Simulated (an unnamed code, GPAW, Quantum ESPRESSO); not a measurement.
# Angle-resolved view of monolayer T-MnCl2, part 2 of 3

How far below the vacuum do the levels of monolayer T-MnCl2 lie, and where along the normal do they sit?

unnamed code, Quantum ESPRESSO 7.5 and GPAW 26.7.0; DFT, PBEsol, plane-wave PAW, default files, scalar-relativistic (the session's first sound run).

So far, ionisation potential, upper face (eV): step 3 (relaxing the atoms) 6.07.

## (4) Layer-resolved bands, DOS and potential (continued)

From the valence-band maximum. The planar mean, electrostatic potential by z:

z (Å), planar mean, electrostatic potential (eV) and a bar from the least value:
```
      0.0       6.07 ##############################
      0.5       6.07 ##############################
      1.0       6.07 ##############################
      1.5       6.07 ##############################
      2.0       6.07 ##############################
      2.5       6.07 ##############################
      3.0       6.07 ##############################
      3.5       6.07 ##############################
      4.0       6.07 ##############################
      4.5       6.07 ##############################
      5.0       6.06 ##############################
      5.5       6.03 ##############################
      6.0       5.86 ##############################
      6.5       4.91 ############################
      7.0      -0.06 #################
      7.5      -5.63 #####
      8.0      -4.75 #######
      8.5      -5.69 #####
      9.0      -8.22 
      9.5      -4.95 #######
     10.0      -5.24 ######
     10.5      -5.09 #######
     11.0       1.27 ####################
     11.5       5.24 ############################
     12.0       5.91 ##############################
     12.5       6.04 ##############################
     13.0       6.06 ##############################
     13.5       6.07 ##############################
     14.0       6.07 ##############################
     14.5       6.07 ##############################
     15.0       6.07 ##############################
     15.5       6.07 ##############################
     16.0       6.07 ##############################
     16.5       6.07 ##############################
     17.0       6.07 ##############################
     17.5       6.07 ##############################
```

The intensity has structure finer than the step of the table below, so its rows give means over 1 eV, whole bins alone (the curve runs from -17.7 to 1.44 eV). Peaks (eV: height): Cl K-beta -3.3: 99.9, -0.3: 24.7; Cl K-beta, E along x -3.3: 101, -0.3: 24.7; Cl K-beta, E along y -3.3: 101, -0.3: 24.7; Cl K-beta, E along z -3.1: 101; Cl L2,3 -15.0: 98.9.

Shapes are the site's partial DOS without matrix elements, which overweights lines from ligand s bands. The intensity by emission energy less the core level's binding energy, zero at the valence-band maximum; means over each step; values in % of the unpolarised maximum:

```csv
emission energy less the core level's binding energy (eV),Cl K-beta,"Cl K-beta, E along x","Cl K-beta, E along y","Cl K-beta, E along z","Cl L2,3",Mn L-alpha
-17,0.217,0.206,0.206,0.238,0.288,0.0807
-16,0.375,0.299,0.299,0.525,6.71,0.232
-15,0.630,0.470,0.470,0.952,55.6,1.90
-14,0.389,0.363,0.363,0.441,1.65,0.297
-13,0.414,0.412,0.412,0.419,0.237,0.129
-12,0.511,0.515,0.515,0.503,0.101,0.131
-11,0.663,0.672,0.672,0.644,0.0567,0.155
-10,0.904,0.922,0.922,0.869,0.0367,0.197
-9,1.32,1.35,1.35,1.25,0.0262,0.269
-8,2.14,2.22,2.22,1.99,0.0207,0.400
-7,4.36,4.60,4.60,3.86,0.0197,0.708
-6,16.9,18.6,18.6,13.5,0.120,2.88
-5,60.3,63.5,63.5,54.0,0.965,13.1
-4,80.5,83.2,83.2,75.1,0.367,29.6
-3,86.8,82.3,82.3,95.8,0.262,21.5
-2,35.6,31.2,31.2,44.2,0.110,70.0
-1,15.3,14.7,14.7,16.4,0.0679,27.5
0,17.3,17.4,17.4,16.9,0.278,30.9
```

Recipe: projected DOS times atomic cross section and asymmetry factor (unpolarised light, 90° from the beam), occupied states only, Fermi edge at 300 K, a Lorentzian width of 0.05 eV growing by 0 eV per eV of binding energy, and a resolution of 0.6 eV. Each atom is damped by exp[−depth/(λ cos θ)], θ = 30° from the normal, λ from the universal curve. Curves are cut 10 eV under the photon energy, above any shell that the free atom's threshold puts out of reach, or at the lower edge of the window: 11.2 eV at 21.2 eV, 17.7 eV at 100 eV, 17.7 eV at 150 eV, 17.7 eV at 1486.7 eV and 17.7 eV at 5414.7 eV. A star in tables and legends marks shells that hold the states left over by the projection (0.7 % of the filled ones), a stand-in for orbitals that the files don't project on. Matrix elements of the solid and inelastic losses aren't modelled, nor non-dipole terms, which matter above 3 keV.

Share of each shell in the spectrum's area (%), by photon energy:

```csv
shell,21.2 eV,100 eV,150 eV,1486.7 eV,5414.7 eV
Cl 3s,0.0,10.3,11.5,48.9,77.8
Cl 3p,87.9,29.9,34.5,37.0,16.6
Mn 4s,0.1,0.2,0.3,1.5,3.2
Mn 3d,12.0,59.6,53.8,12.5,2.2
```

Regions along c: top from 10.0 to 14.4 Å, middle from 8.4 to 9.6 Å.

States with weight above 0.08 nearest the zero at K of the zone, within the window kept, -5.9 to 5.7 eV (levels that the program groups as degenerate share a row):

```csv
E (eV),"weight, total","weight, top","weight, middle",spin
-3.88,1.00,0.39,0.04,up
-3.82,2.00,0.44,0.80,up
-3.61,1.00,0.39,0.04,down
-3.04,2.00,0.59,0.41,down
-1.98,1.00,0.02,0.80,up
-1.64,2.00,0.10,1.64,up
-0.34,2.00,0.27,1.21,up
2.15,1.00,0.04,0.75,down
2.34,2.00,0.07,1.69,down
3.13,2.00,0.13,1.51,down
```

States with weight above 0.08 nearest the zero at Γ of the zone, within the window kept, -5.9 to 5.7 eV (levels that the program groups as degenerate share a row):

```csv
E (eV),"weight, total","weight, top","weight, middle",spin
-2.70,1.00,0.30,0.14,up
-2.53,1.00,0.30,0.14,down
-2.27,2.00,0.77,0.10,up
-2.20,2.00,0.04,1.70,up
-2.09,2.00,0.77,0.09,down
-1.75,1.00,0.09,0.61,up
0.00,2.00,0.43,1.01,up
1.84,2.00,0.07,1.59,down
2.10,1.00,0.10,0.59,down
3.06,2.00,0.23,1.44,down
```

States with weight above 0.08 nearest the zero at M of the zone, within the window kept, -5.9 to 5.7 eV (levels that the program groups as degenerate share a row):

```csv
E (eV),"weight, total","weight, top","weight, middle",spin
-3.10,1.00,0.33,0.13,down
-3.07,1.00,0.35,0.09,down
-2.21,1.00,0.06,0.70,up
-1.86,1.00,0.00,0.94,up
-1.70,1.00,0.02,0.86,up
-0.12,1.00,0.11,0.62,up
-0.08,1.00,0.20,0.52,up
1.43,1.00,0.09,0.65,down
2.47,1.00,0.01,0.93,down
2.53,1.00,0.02,0.84,down
```

The largest force component on a free atom is 0.022 eV/Å, so the atoms are at rest for these settings too.

## (5) The same cell in Quantum ESPRESSO

This step: DFT, PBEsol, plane waves, ultrasoft GBRV pseudopotentials, scalar-relativistic (Quantum ESPRESSO 7.5).

The main run's cell is run in Quantum ESPRESSO, with other potentials, to see which digits hang on the program.

scf.in

```
&control
  calculation = 'scf'
  prefix = 'pes'
  outdir = './tmp'
  pseudo_dir = './pp'
  tprnfor = .true.
/
&system
  ibrav = 0
  nat = 3
  ntyp = 2
  ecutwfc = 40.0
  ecutrho = 200.0
  occupations = 'smearing'
  nbnd = 24
  smearing = 'fd'
  degauss = 0.00147
  nspin = 2
  starting_magnetization(2) = 0.267
/
&electrons
  conv_thr = 3e-09
  mixing_beta = 0.3
  electron_maxstep = 120
  mixing_mode = 'local-TF'
/
ATOMIC_SPECIES
Cl 35.4500 cl_pbesol_v1.4.uspp.F.UPF
Mn 54.9380 mn_pbesol_v1.5.uspp.F.UPF
CELL_PARAMETERS angstrom
 3.591569938 0.000000000 -0.000000000
 -1.795784969 3.110390806 0.000000000
 -0.000000000 -0.000000000 17.911666667
ATOMIC_POSITIONS crystal
Cl 0.333333333 0.666666667 0.577842779
Mn 0.666666667 0.333333333 0.500000000
Cl 0.000000000 -0.000000000 0.422157221
K_POINTS automatic
12 12 1 0 0 0
```

Command:

```
OMP_NUM_THREADS=1 mpirun -n 4 pw.x -nk 4 -in scf.in > scf.out
```

Numbers from this step:

```
free energy            : -3778.4235 eV
Fermi energy           : -1.785 eV
absolute magnetization : 5 μB
magnetization          : 5 μB
site moments           : 0.1261, 4.322, 0.1261 μB
gap on the k-mesh      : 1.467 eV
```

The cell carries a net spin moment of 5.00 μB and an absolute one of 5.00 μB.

## (6) Quantum ESPRESSO: planar potential

pp.x writes the bare plus Hartree potential and average.x takes its planar mean, whose flat part in the vacuum is the vacuum level.

pp.in

```
&inputpp
  prefix = 'pes'
  outdir = './tmp'
  filplot = 'v.dat'
  plot_num = 11
/
```

average.in

```
1
v.dat
1.0
400
3
3.779
```

Command:

```
OMP_NUM_THREADS=1 pp.x -in pp.in > pp.out
OMP_NUM_THREADS=1 average.x < average.in > average.out
```

This step gave:

```
ionisation potential, upper face                                    : 6.082 eV
upper vacuum level less the lowest empty level (Kohn–Sham affinity) : 4.614 eV
ionisation potential, lower face                                    : 6.082 eV
```

From the valence-band maximum. The planar mean, electrostatic potential by z:

```csv
z (Å),"planar mean, electrostatic potential (eV)"
0.0,6.08
0.5,6.08
1.0,6.08
1.5,6.08
2.0,6.08
2.5,6.08
3.0,6.08
3.5,6.08
4.0,6.08
4.5,6.08
5.0,6.07
5.5,6.04
6.0,5.88
6.5,4.96
7.0,-0.00528
7.5,-10.9
8.0,-5.66
8.5,-6.22
9.0,-13.6
9.5,-4.68
10.0,-7.30
10.5,-9.78
11.0,1.54
11.5,5.25
12.0,5.93
12.5,6.05
13.0,6.08
13.5,6.08
14.0,6.08
14.5,6.08
15.0,6.08
15.5,6.08
16.0,6.08
16.5,6.08
17.0,6.08
17.5,6.08
```

## (7) Projected DOS and spectra

projwfc.x splits the states by atom and shell, which the spectra need, since each shell has its own cross section.

projwfc.in

```
&projwfc
  prefix = 'pes'
  outdir = './tmp'
  filpdos = 'pes'
  ngauss = 0
  degauss = 0.00882
  DeltaE = 0.05
  Emin = -31.79
  Emax = 10.21
/
```

Command:

```
OMP_NUM_THREADS=1 mpirun -n 4 projwfc.x -in projwfc.in > projwfc.out
```

This step gave:

| Quantity | Value |
| --- | --- |
| gap from the DOS mesh | 1.467 eV |
| share of occupied states in no projected shell | 0.0033 of the occupied states in the window |

The DOS has structure finer than the step of the table below, so its rows give means over 1 eV, whole bins alone (the curve runs from -17.6 to 7.38 eV). Peaks (eV: height): total -15.0: 7.54, -4.1: 5.95, -3.2: 6.87, -1.6: 5.34; Cl 3p -4.9: 3.33, -4.1: 3.80, -3.2: 5.72, -0.2: 2.04; Mn 3d -1.7: 4.38, -0.2: 2.73, 2.5: 4.65, 3.1: 3.85; Mn 4p -15.0: 0.953, 6.0: 0.911, 6.5: 1.13, 7.0: 0.965; Mn 4s -5.2: 0.313, 5.5: 0.737, 6.4: 0.537, 6.8: 0.583.

Table of DOS by E, zero at the valence-band maximum; means over each step; values in states/eV/cell:

```csv
E (eV),total,Cl 3p,Mn 3d,Mn 4p,Mn 4s,Cl 3s
-17,0,0,0,0,0,0
-16,0.363,0.00202,2.7e-4,0.0368,0.0547,0.269
-15,3.64,0.00595,0.0509,0.464,0.0704,3.04
-14,0.00105,0,2.4e-5,7.2e-5,4.5e-6,9.5e-4
-13,0,0,0,0,0,0
-12,0,0,0,0,0,0
-11,0,0,0,0,0,0
-10,0,0,0,0,0,0
-9,0,0,0,0,0,0
-8,0,0,0,0,0,0
-7,0,0,0,0,0,0
-6,0.319,0.220,0.0325,0.00510,0.0547,0.00478
-5,3.01,2.16,0.279,0.251,0.226,0.0821
-4,3.66,2.54,0.834,0.199,0.0440,0.0259
-3,4.39,3.73,0.454,0.143,0.0184,0.0227
-2,3.39,0.949,2.38,0.0260,0.0188,0.00721
-1,0.396,0.107,0.280,0.00417,8.7e-4,0.00286
0,1.84,0.760,1.04,0.0126,4.6e-4,0.0200
1,0.0717,0.00238,0.0630,1.6e-5,7.4e-4,1.6e-4
2,2.29,0.0780,2.11,0.00134,0.00892,0.00214
3,2.60,0.266,2.23,0.0172,0.00367,0.0281
4,0.163,0.0251,0.0392,0.00701,0.0563,0.0182
5,0.997,0.171,0.00229,0.0818,0.462,0.0621
6,2.69,0.205,0.0139,0.680,0.402,0.163
```

Simulated valence spectra by photon energy, shown to 13 eV, since a deeper line would dwarf them at some energies; the 100 % can be that line's tail at the edge; this run's widths, added to any smearing of the DOS itself: Gaussian 0.3 eV, Lorentzian 0.05 eV plus 0.08 an eV of depth. Table of intensity by binding energy, zero at the valence-band maximum; values in % of the maximum within 13 eV:

```csv
binding energy (eV),21.2 eV,150 eV,1486.7 eV,5414.7 eV,5950 eV
-1,0.951,1.05,1.36,1.82,1.89
0,28.0,40.4,36.6,29.9,29.7
1,5.17,8.38,7.31,6.38,6.41
2,37.9,82.1,58.1,39.2,38.5
3,90.3,50.8,90.1,89.6,89.5
4,69.7,51.8,76.0,77.5,78.0
5,51.5,29.8,60.3,84.3,87.5
6,9.38,5.67,11.8,18.6,19.6
7,2.11,1.44,3.32,6.20,6.57
8,1.03,0.809,2.34,5.42,5.81
9,0.623,0.599,2.29,6.23,6.72
10,0.422,0.546,2.75,8.26,8.95
11,0.306,0.611,3.87,12.3,13.4
12,-,0.861,6.41,21.1,22.9
```

Maxima picked by a test of local sharpness, so broad peaks and shoulders can be missing; peaks within 0.45 eV of a curve's cut are left out. Valence peaks, by row:

```csv
photon energy (eV),binding energy (eV),height (% of the maximum within 13 eV),main shell,its share (%)
21.2,4.092,70.73,Cl 3p,90.83
21.2,3.192,100,Cl 3p,95.65
21.2,1.742,39.64,Mn 3d,52.94
21.2,0.2424,51.49,Cl 3p,72.27
150,14.99,14.83,Cl 3s,92.79
150,4.092,53.46,Mn 3d,52.24
150,3.192,56.22,Cl 3p,66.12
150,1.742,100,Mn 3d,92.62
150,0.2424,77.81,Mn 3d,80.89
1487,14.99,129.8,Cl 3s,98.09
1487,4.092,77.61,Cl 3p,74.87
1487,3.192,100,Cl 3p,86.51
1487,1.742,64.96,Mn 3d,71.83
1487,0.2424,69.16,Cl 3p,48.67
5415,14.99,438.2,Cl 3s,98.66
5415,4.792,88.78,Cl 3p,54.03
5415,3.242,100,Cl 3p,82.92
5415,1.742,39.22,Mn 3d,45.61
5415,0.2424,57.18,Cl 3p,56.53
5950,14.99,476.6,Cl 3s,98.67
5950,4.792,91.69,Cl 3p,51.76
5950,3.242,100,Cl 3p,82.04
5950,0.2424,57.02,Cl 3p,56.08
```

Spectra as before, but with a recipe of its own (widths, and in some runs the light), which changes peak heights and what is resolved: Gaussian 0.3 eV, Lorentzian 0.05 eV plus 0.08 times the binding energy, unpolarised light, analyser at 90°, emission 30° from the normal, Fermi edge at 20 K; some photon energies differ too.

## (8) Quantum ESPRESSO: bands

The bands are solved at chosen points on the fixed potential, and their plane-wave coefficients give each state's share by layer.

bands.in

```
&control
  calculation = 'bands'
  prefix = 'pes'
  outdir = './tmp'
  pseudo_dir = './pp'
  verbosity = 'high'
/
&system
  ibrav = 0
  nat = 3
  ntyp = 2
  ecutwfc = 40.0
  ecutrho = 200.0
  occupations = 'smearing'
  nbnd = 24
  smearing = 'fd'
  degauss = 0.00147
  nspin = 2
  starting_magnetization(2) = 0.267
/
&electrons
  conv_thr = 3e-09
  mixing_beta = 0.3
  electron_maxstep = 120
  mixing_mode = 'local-TF'
  diago_full_acc = .true.
/
ATOMIC_SPECIES
Cl 35.4500 cl_pbesol_v1.4.uspp.F.UPF
Mn 54.9380 mn_pbesol_v1.5.uspp.F.UPF
CELL_PARAMETERS angstrom
 3.591569938 0.000000000 -0.000000000
 -1.795784969 3.110390806 0.000000000
 -0.000000000 -0.000000000 17.911666667
ATOMIC_POSITIONS crystal
Cl 0.333333333 0.666666667 0.577842779
Mn 0.666666667 0.333333333 0.500000000
Cl 0.000000000 -0.000000000 0.422157221
K_POINTS crystal
48
 0.33333333 0.33333333 0.00000000 1
 0.31666667 0.31666667 0.00000000 1
 0.30000000 0.30000000 0.00000000 1
 0.28333333 0.28333333 0.00000000 1
 0.26666667 0.26666667 0.00000000 1
 0.25000000 0.25000000 0.00000000 1
 ! [... 40 more points ...]
 0.36666667 0.26666667 0.00000000 1
 0.35000000 0.30000000 0.00000000 1
```

Command:

```
OMP_NUM_THREADS=1 mpirun -n 4 pw.x -nk 4 -in bands.in > bands.out
```

A(k,E), total, spin up over k along the path and E. Zero: valence-band maximum.

Values in eV⁻¹, 12 rows by 16 columns, each cell a mean:
```
0.2 0.3 0.3 0.7 0.9 1.3 1.8 1.7 0.9 1.0 0.9 0.9 1.0 0.9 0.8 0.2
0.0 0.0 0.0 0.0 0.2 0.9 0.9 0.9 0.5 0.1 0.0 0.1 0.1 0.1 0.0 0.0
0.0 0.0 0.0 0.0 0.0 0.0 0.1 0.1 0.0 0.0 0.0 0.0 0.0 0.0 0.0 0.0
0.0 0.0 0.0 0.0 0.0 0.0 0.0 0.0 0.0 0.0 0.0 0.0 0.0 0.0 0.0 0.0
0.1 0.1 0.1 0.1 0.1 0.1 0.2 0.2 0.1 0.1 0.1 0.1 0.1 0.1 0.1 0.1
1.7 1.8 1.8 1.8 1.8 1.7 1.6 1.7 1.7 1.7 1.7 1.7 1.7 1.7 1.7 1.7
2.0 2.1 2.1 2.0 1.9 1.6 1.1 1.3 1.8 1.8 1.8 1.6 1.5 1.6 2.0 2.0
0.8 0.7 1.0 1.7 2.1 3.4 4.2 3.9 2.7 2.0 1.6 1.3 1.3 1.2 0.9 0.8
2.4 2.3 1.9 1.7 1.7 0.7 0.3 0.4 1.2 1.5 1.6 2.3 2.6 2.6 2.2 2.4
2.1 2.1 2.4 2.5 2.1 1.8 1.7 1.8 1.9 2.4 2.4 2.0 1.8 1.9 2.3 2.1
1.0 1.0 0.9 0.5 0.6 0.8 0.9 0.9 0.7 0.5 0.9 1.0 1.0 1.0 1.0 1.0
0.0 0.0 0.0 0.0 0.0 0.0 0.0 0.0 0.0 0.0 0.0 0.1 0.1 0.1 0.1 0.0
```
Columns: k along the path (Å⁻¹) from 0 to 2.76; rows upwards: E (eV) from -7.19 to 5.47.

Peaks of A(k,E) at the labelled points: for each region the eleven nearest the zero at most, each over 6 % of that point's highest, and the highest may be left out; weight and spread sum the levels within three half widths or 0.3 eV, so near peaks share levels. Peaks of the spectral function, the first 40 of 99 rows:

```csv
point,weight on,E (eV),A (1/eV),weight near the peak,rms spread of levels (eV)
K,total,-4.69,5.668,5,0.228
K,total,-4.45,8.858,3,0.114
K,total,-3.83,11.57,4,0.105
K,total,-3.61,5.582,4,0.105
K,total,-3.03,8.246,2,0
K,total,-1.99,4.509,1,0
K,total,-1.65,8.248,2,0
K,total,-0.35,8.016,2,0
K,total,2.21,5.364,3,0.087
K,total,2.39,8.617,3,0.087
K,total,3.19,8.054,2,0
K,top,-4.69,1.969,1.664,0.226
K,top,-4.45,3.011,1.037,0.115
K,top,-3.83,3.59,1.36,0.115
K,top,-3.61,2.138,1.36,0.115
K,top,-3.03,2.639,0.642,0
K,top,-1.99,0.286,0.052,0
K,top,-1.65,0.808,0.194,0
K,top,-0.35,1.769,0.442,0
K,top,2.21,0.425,0.218,0.09
K,top,2.39,0.604,0.218,0.09
K,top,3.19,0.947,0.236,0
K,middle,-4.95,1.742,0.662,0.155
K,middle,-4.69,0.798,0.844,0.235
K,middle,-4.45,1.42,0.443,0.109
K,middle,-3.81,2.657,0.706,0.051
K,middle,-3.03,1.55,0.371,0
K,middle,-1.99,2.943,0.661,0
K,middle,-1.65,5.675,1.388,0
K,middle,-0.35,3.256,0.81,0
K,middle,2.21,3.473,2.114,0.084
K,middle,2.39,6.365,2.114,0.084
K,middle,3.19,4.807,1.192,0
Γ,total,-4.27,8.09,2,0
Γ,total,-3.11,8.366,2,0
Γ,total,-2.69,5.69,2,0.083
Γ,total,-2.53,6.357,4,0.179
Γ,total,-2.23,16.16,7,0.139
Γ,total,-1.75,4.988,1,0
Γ,total,-0.01,7.974,2,0
```

Levels are drawn here with a half width of 0.08 eV, so heights of A(k,E) don't compare between steps with other widths.

(Continued in part 3 of 3.)

[Logs are printed without paths, hosts, clocks, repeated set-up lines and the standing remarks that a program may print on its own settings, such as how far it seeks lower states.]

[Hosts, paths, dates, database ids (printed as entryN), source tags and the programs' standing remarks are cut or masked in the printed files.]

[Maps of the electrostatic potential energy from the unnamed code leave out the sawtooth potential of an applied field or a dipole correction, so their vacuum need not be flat; work functions include it.]
